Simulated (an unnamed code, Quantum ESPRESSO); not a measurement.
# GaP (F-43m): zone-centre phonons, part 3 of 3

Aim: the zone-centre modes of GaP (F-43m).

Quantum ESPRESSO 7.5; DFT PBE, scalar-relativistic, plane waves, JTH PAW pseudopotentials.

So far. Step 6 (Zone-centre analysis): The rule moves no optical mode by more than 0.1 cm⁻¹. Step 9 (The LO-TO splitting (1 0 0)): The field moves one mode, from 345 to 378 cm⁻¹; the others stay.

### 10. Cross-check with the unnamed code

The same cell goes through another code, with its own cutoff. The potentials differ. Its k mesh is centred on Γ.

This step: DFT PBE, scalar-relativistic, plane waves, PAW (unnamed code).

input.yaml reads:

```yaml
crystal:
  lattice:
    - [-2.7524699981, 0.0, 2.7524699981]
    - [0.0, 2.7524699981, 2.7524699981]
    - [-2.7524699981, 2.7524699981, 0.0]
  atoms:
    - { symbol: Ga, position: [0.0, 0.0, 0.0] }
    - { symbol: P, position: [0.25, 0.25, 0.25] }
kpoints:
  mp_grid: { grid: [8, 8, 8] }
hamiltonian:
  xc: pbe
scf:
  occupations: { method: fixed }
output:
  eigenvalues: true
phonons:
  method: dfpt
  dielectric: true
  rigid_motions: translations
```

Started as:

```console
dft run input.yaml --threads 4 --pin off --max-ram 8192MiB --backend cpu --events-out ev --progress --plain --runs-dir out
```

Numbers of over 12 decimals in the logs are rounded to 6 here.

The log of the run:

```text
Engine: dft, aarch64-unknown-linux-gnu
Pseudopotentials: kind: paw
Pseudopotential: Ga, paw, valence charge 13, recommended cutoff 420 eV (normal), Ga.paw
Pseudopotential: P, paw, valence charge 5, recommended cutoff 420 eV (normal), P.paw
Functional definition: PBE
  parameter kappa = 0.804
  parameter beta = 0.066725
  exchange = pbe_x(kappa = kappa, mu = beta*pi^2/3)
  correlation = pbe_c(beta = beta)
Crystal: 2 atoms, lattice volume = 41.706 Å³
Basis set: ecut = 420 eV, 869 PW (Γ), exchange–correlation on 54×54×54 points (8 copies of the dense FFT grid, shifted against one another)
Bands: 13, of which v1, the nominal top of the filled ones, is band 9 counted from 1 (8 counted from 0)
Symmetry: 24 space group operations
k-points: 95 of 512 (irreducible under 4 space group operations, time reversal used)
Non-local potential: Ga, projectors of the file, l = 0: 2, l = 1: 2, l = 2: 3, l = 3: 1
Non-local potential: P, projectors of the file, l = 0: 2, l = 1: 2, l = 2: 2
PAW form: soft (Blöchl's): semilocal exchange-correlation on the pseudo side does not see the compensation charge
PAW one-centre angular grid: Ga, 590 points (default); XC on 64 Gauss nodes
PAW one-centre angular grid: P, 110 points (default); XC on 64 Gauss nodes
Initial density: superposition of atomic densities (neutral atoms: chi_scale 0, normalization atom), corrected by the library's trained network
Initial wavefunctions: pseudopotential atomic-orbital guess
Functional: x = pbe(κ = 0.804, μ = 0.219515), c = pbe(β = 0.066725)
SCF iter   1: F=—  HF=-4539.558292 eV  |F-HF|=—  |Δ(HF+E_count)|=         —  Δρ=1.57e-3  dr2=1.43e-3  ethr=1.77e-3  ⟨swp⟩=5.0  Hψ=6521  notcnv=0  defer=171
preconditioner: auto → none  [insulator: Δε(μ)=1.574 eV  Ē_g=15.385 eV  n_scr=14 (ndim 8)  ℏωp=24.4 eV  f_vac=0.016  ε∞_Penn≈3.5]
SCF iter   2: F=—  HF=-4539.557505 eV  |F-HF|=—  |Δ(HF+E_count)|=   7.86e-4  Δρ=1.19e-3  dr2=4.31e-4  ethr=7.93e-6  ⟨swp⟩=2.8  Hψ=3219  notcnv=0  defer=186
SCF iter   3: F=—  HF=-4539.557337 eV  |F-HF|=—  |Δ(HF+E_count)|=   1.68e-4  Δρ=3.63e-4  dr2=5.19e-5  ethr=2.39e-6  ⟨swp⟩=2.0  Hψ=2294  notcnv=0  defer=176
SCF iter   4: F=—  HF=-4539.557385 eV  |F-HF|=—  |Δ(HF+E_count)|=   4.83e-5  Δρ=1.09e-4  dr2=3.80e-6  ethr=2.88e-7  ⟨swp⟩=3.0  Hψ=2262  notcnv=0  defer=169
SCF iter   5: F=—  HF=-4539.557388 eV  |F-HF|=—  |Δ(HF+E_count)|=   3.18e-6  Δρ=2.96e-5  dr2=3.57e-7  ethr=2.11e-8  ⟨swp⟩=2.0  Hψ=2082  notcnv=0  defer=153
SCF iter   6: F=—  HF=-4539.557389 eV  |F-HF|=—  |Δ(HF+E_count)|=   1.06e-6  Δρ=9.64e-6  dr2=2.38e-8  ethr=1.98e-9  ⟨swp⟩=2.0  Hψ=2090  notcnv=0  defer=153
SCF iter   7: F=—  HF=-4539.557389 eV  |F-HF|=—  |Δ(HF+E_count)|=   3.54e-8  Δρ=2.34e-6  dr2=1.10e-9  ethr=1.32e-10  ⟨swp⟩=2.1  Hψ=2064  notcnv=0  defer=154
SCF iter   8: F=-4539.557389 eV  HF=-4539.557389 eV  |F-HF|=5.28e-11  |Δ(HF+E_count)|=  7.92e-10  Δρ=4.74e-7  dr2=4.95e-11  ethr=1.00e-12  ⟨swp⟩=9.9  Hψ=9868  notcnv=0
SCF 1 converged in 8 iterations: F = -4539.557389 eV  dr2 = 4.95e-11
  greatest PAW one-centre occupation: 0.994 electrons in one spin orbital (limit 2), on the Ga atom at site 0 (counted from 0), in its partial waves of l = 2
DFPT response loops at Γ: preconditioner auto → none (the input reference at scf.mixing.eps_inf says where Resta's filter doesn't serve); β = 0.50; Broyden in place of MSR1
── the response to a field inside a basis, on 10×10×10 k-points: an SCF that follows is theirs, and a resumed run solves both again ──
Bands: 10, of which v1, the nominal top of the filled ones, is band 9 counted from 1 (8 counted from 0)
k-points: 110
Initial density: handed on by an earlier stage of this run
Initial wavefunctions: pseudopotential atomic-orbital guess (no wavefunctions were taken with the density)
Eigensolver: Dense (110 Hₖ)
SCF iter   1: F=—  HF=-4539.558462 eV  |F-HF|=—  |Δ(HF+E_count)|=         —  Δρ=1.84e-4  dr2=1.05e-5  ethr=1.00e-1
preconditioner: auto → none  [insulator: Δε(μ)=1.639 eV  Ē_g=13.058 eV  n_scr=14 (ndim 8)  ℏωp=24.4 eV  f_vac=0.011  ε∞_Penn≈4.5]
SCF iter   2: F=—  HF=-4539.558460 eV  |F-HF|=—  |Δ(HF+E_count)|=   2.38e-6  Δρ=1.37e-4  dr2=3.45e-6  ethr=5.82e-8
SCF iter   3: F=—  HF=-4539.558461 eV  |F-HF|=—  |Δ(HF+E_count)|=   8.19e-7  Δρ=1.59e-5  dr2=9.57e-8  ethr=1.92e-8
SCF iter   4: F=-4539.558461 eV  HF=-4539.558461 eV  |F-HF|=5.39e-8  |Δ(HF+E_count)|=   1.30e-7  Δρ=9.43e-6  dr2=3.67e-8  ethr=5.32e-10
SCF 1 converged in 4 iterations: F = -4539.558461 eV  dr2 = 3.67e-8
DFPT response loops at Γ: mixed as the last ones told, above
WARN: field response: ε∞ stands inside a basis, on 10×10×10 points; the force constants stand on the 8×8×8 k-mesh, whose period is 10.52 times the interband length at k = (0.0000, 0.0000, 0.0000), direct gap 1.583 eV, under 14: take them and everything formed from them as unconverged, and compare with a denser kpoints.mp_grid
SCF converged after 8 iterations
Free energy (F): -4539.557389 eV
Harris-Foulkes:  -4539.557389 eV  (|F-HF|=5.28e-11)
Internal energy: -4539.557389 eV  (E = F + TS)
E sigma→0 (E₀):  -4539.557389 eV
Fermi energy:    6.714621 eV
--- Per-component energies (eV) ---
  E_band       = -63.662458
  E_kinetic    = 185.393583
  E_local      = -2220.382896  (includes V_loc(G=0)·N_el)
  E_nonlocal   = 458.828599
  E_hartree    = 1025.135708
  E_xc         = -130.313832
  E_vxc        = -118.413575  (∫ρ·V_xc dr)
  E_paw        = -2558.554658  (= ΣΔE_a)
  E_vpaw       = -419.359090  (= ΣTr[D̂ρ^β])
  E_aug_tail   = -0.000086  (compensation charges beyond the density's cutoff)
  E_ewald      = -1299.663806
  E_smearing   = -0.000000  (= −TS)
  E_closure    = 0.000000  (closes the sum)
  Σ components = -4539.557389   (vs F -4539.557389, Δ=0.00e0)
--- Band table (eV; the first three rows and the last of 95) ---
  k-point 0: bands = [... 5 lower, -5.5571, 6.7146, 6.7146, 6.7146, 8.2980, 10.6065, 10.6065, 10.6065]
  k-point 1: bands = [... 5 lower, -5.3626, 5.0899, 6.4958, 6.4958, 9.0007, 10.9426, 10.9426, 11.1185]
  k-point 2: bands = [... 5 lower, -4.8118, 2.9038, 6.0801, 6.0801, 8.7679, 11.4386, 11.4386, 12.9103]
  k-point 94: bands = [... 5 lower, -2.7278, 0.0987, 4.1339, 4.1339, 8.4309, 8.5633, 17.0707, 17.0707]
--- Phonons (Γ-DFPT): 2 representative perturbations + reference, on 95 of 512 k-points (Σ response iterations 6) ---
  k mesh reduced under 4 symmetry operations, with k and −k counted as one. Each operation leaves every solved perturbation unchanged. A smaller set is not considered because the run solves the response to a homogeneous field
  ASR residual: 9.844e-5 → 0.000e0 eV/Å²; symmetrization residual: 3.938e-6 eV/Å²
  ASR residual per site (eV/Å²): 1.69e-5 9.84e-5
  Γ frequencies (cm⁻¹): 0.00 0.00 0.00 344.92 344.92 344.92
  ε∞ (high-frequency dielectric tensor):
       10.621935    -0.000000     0.000000
       -0.000000    10.621935    -0.000000
        0.000000    -0.000000    10.621935
  ε⁰ (static dielectric tensor: ions relaxed, cell fixed):
       12.852126    -0.000000     0.000000
       -0.000000    12.852126    -0.000000
        0.000000    -0.000000    12.852126
  ε⁰ − ε∞ (ionic part):
        2.230192     0.000000     0.000000
        0.000000     2.230192     0.000000
        0.000000     0.000000     2.230192
  softest optical mode at Γ: 344.92 cm⁻¹; the repairs (sum rule, projections) moved no ω² at Γ by more than (1.04 cm⁻¹)²
  Born effective charges Z* (e; rows j = field, columns β = displacement):
    site 0:
         2.19611    0.00000    0.00000
        -0.00000    2.19611    0.00000
         0.00000   -0.00000    2.19611
    site 1:
        -2.19611   -0.00000   -0.00000
         0.00000   -2.19611   -0.00000
        -0.00000    0.00000   -2.19611
  Z* charge neutrality: 1.971e-4 e pre-enforcement
  solved inside a basis spanned on kpoints, on 10×10×10 k-points transformed towards the longest dipole: ε∞ is read to err by 2.9e-2, Z* by 1.4e-2 e (field_mesh: kpoints solves on kpoints); Z* is corrected for what the basis lacks
  optical modes at Γ without the LO–TO term, one row a degenerate level:
      ω (cm⁻¹)  modes    IR ((D/Å)²/amu)
        344.92      3            15.5646
  optical modes at Γ + LO–TO along q̂ = [1.0000, 0.0000, 0.0000]:
      ω (cm⁻¹)  modes    IR ((D/Å)²/amu)
        344.92      2            10.3764
        379.41      1             5.1882
  optical modes at Γ + LO–TO along q̂ = [0.0000, 1.0000, 0.0000]:
      ω (cm⁻¹)  modes    IR ((D/Å)²/amu)
        344.92      2            10.3764
        379.41      1             5.1882
  optical modes at Γ + LO–TO along q̂ = [0.0000, 0.0000, 1.0000]:
      ω (cm⁻¹)  modes    IR ((D/Å)²/amu)
        344.92      2            10.3764
        379.41      1             5.1882
```

It took 25 s on 4 threads of Arm Neoverse N1, shared host; peak memory 0.55 GiB.

This step gave:

```
gap on the k-mesh                                : 1.583 eV
sum-rule residual before enforcement             : 9.84e-5 eV/Å²
miss of the charge sum rule                      : 1.97e-4 e
estimated error of the dielectric tensor         : 0.02893
estimated error of the Born charges              : 0.01359 e
mean high-frequency dielectric constant          : 10.62
largest Born charge in size (third of the trace) : 2.196 e
mean static dielectric constant                  : 12.85
highest mode moved by the LO-TO term             : 379.4 cm⁻¹
```

Transverse modes. Infrared lines, with heights relative to the strongest:

```tsv
position (cm⁻¹)	label	IR intensity ((D/Å)²/amu), degenerate modes summed, relative
345	T2	100
```

The log warns that the force constants on this k mesh are to be taken as unconverged.

### 11. Side by side: QE JTH and the unnamed code, PAW

Worked out from the results:

```yaml
root_mean_square_difference: 0.07 cm⁻¹
largest_difference: 0.07 cm⁻¹
```

Frequencies side by side, by row:

```tsv
q (reciprocal lattice)	mode	QE JTH (cm⁻¹)	unnamed code, PAW (cm⁻¹)
0 0 0	1	0	0
0 0 0	2	0	0
0 0 0	3	0	0
0 0 0	4	344.9	344.9
0 0 0	5	344.9	344.9
0 0 0	6	344.9	344.9
```

The two runs side by side. Further quantities:

```tsv
quantity	QE JTH	unnamed code, PAW
mean ε∞	11.63	10.62
largest Born charge in size (e; the first before, the second after the charge sum rule)	2.322	2.196
```

At the zone centre the largest difference (acoustic modes at Γ apart) is 0.02 % of the highest mode; ε∞ differs by 9.5 %.

### 12. What came out

```
space group after relaxation                                                            : F-43m
volume per atom                                                                         : 20.9 Å³
gap on the k-mesh                                                                       : 1.58 eV
highest optical zone-centre mode (no LO-TO term)                                        : 344.9 cm⁻¹
highest mode moved by the LO-TO term (probably not converged in the k mesh)             : 378.4 cm⁻¹
mean high-frequency dielectric constant (probably not converged in the k mesh)          : 11.6
largest Born charge in size (third of the trace) (probably not converged in the k mesh) : 2.32 e
mean static dielectric constant (probably not converged in the k mesh)                  : 14.0
imaginary optical modes at the zone centre (no q mesh in this session)                  : none
largest difference from the unnamed code, PAW                                                     : 0.07 cm⁻¹
```

What this shows: At the PBE level the optical modes of GaP (F-43m) at the zone centre (no LO-TO term) lie at 345 cm⁻¹. Along the directions run, the highest mode that the macroscopic field moves lies at 378 cm⁻¹. Lattice motion raises the mean dielectric constant from 11.63 to 14.00. The Born charges miss their sum rule by 0.12 e, a sign that the k mesh or the cutoff is short for the field response. ε∞, the Born charges and what follows from them are probably not converged in the k mesh. The Lyddane-Sachs-Teller relation holds: (ωLO/ωTO)² is 1.20 and ε₀/ε∞ is 1.20. QE JTH and the unnamed code, PAW agree to 0.07 cm⁻¹ (0.02 % of the highest mode compared) on all solved modes but the acoustic ones at Γ, without the LO-TO term. The highest LO mode, which hangs on the field response, is 378 against 379 cm⁻¹. The mean ε∞ is 11.63 against 10.62: the first is summed on the ground state's k mesh, while the unnamed code refines the mesh of its field response, and the potentials differ. These are harmonic frequencies at zero temperature: anharmonic shifts and linewidths and thermal expansion are left out. The unnamed code's log warns that force constants on this k mesh are to be taken as unconverged, an error that the frequencies of both programs share.

[Host names and launcher messages were left out of these logs when they were recorded.]

[Logs are printed without paths, hosts, clocks, repeated set-up lines and the standing remarks that a program may print on its own settings, such as how far it seeks lower states.]

[Hosts, paths, dates, database ids (printed as entryN), source tags and the programs' standing remarks are cut or masked in the printed files.]
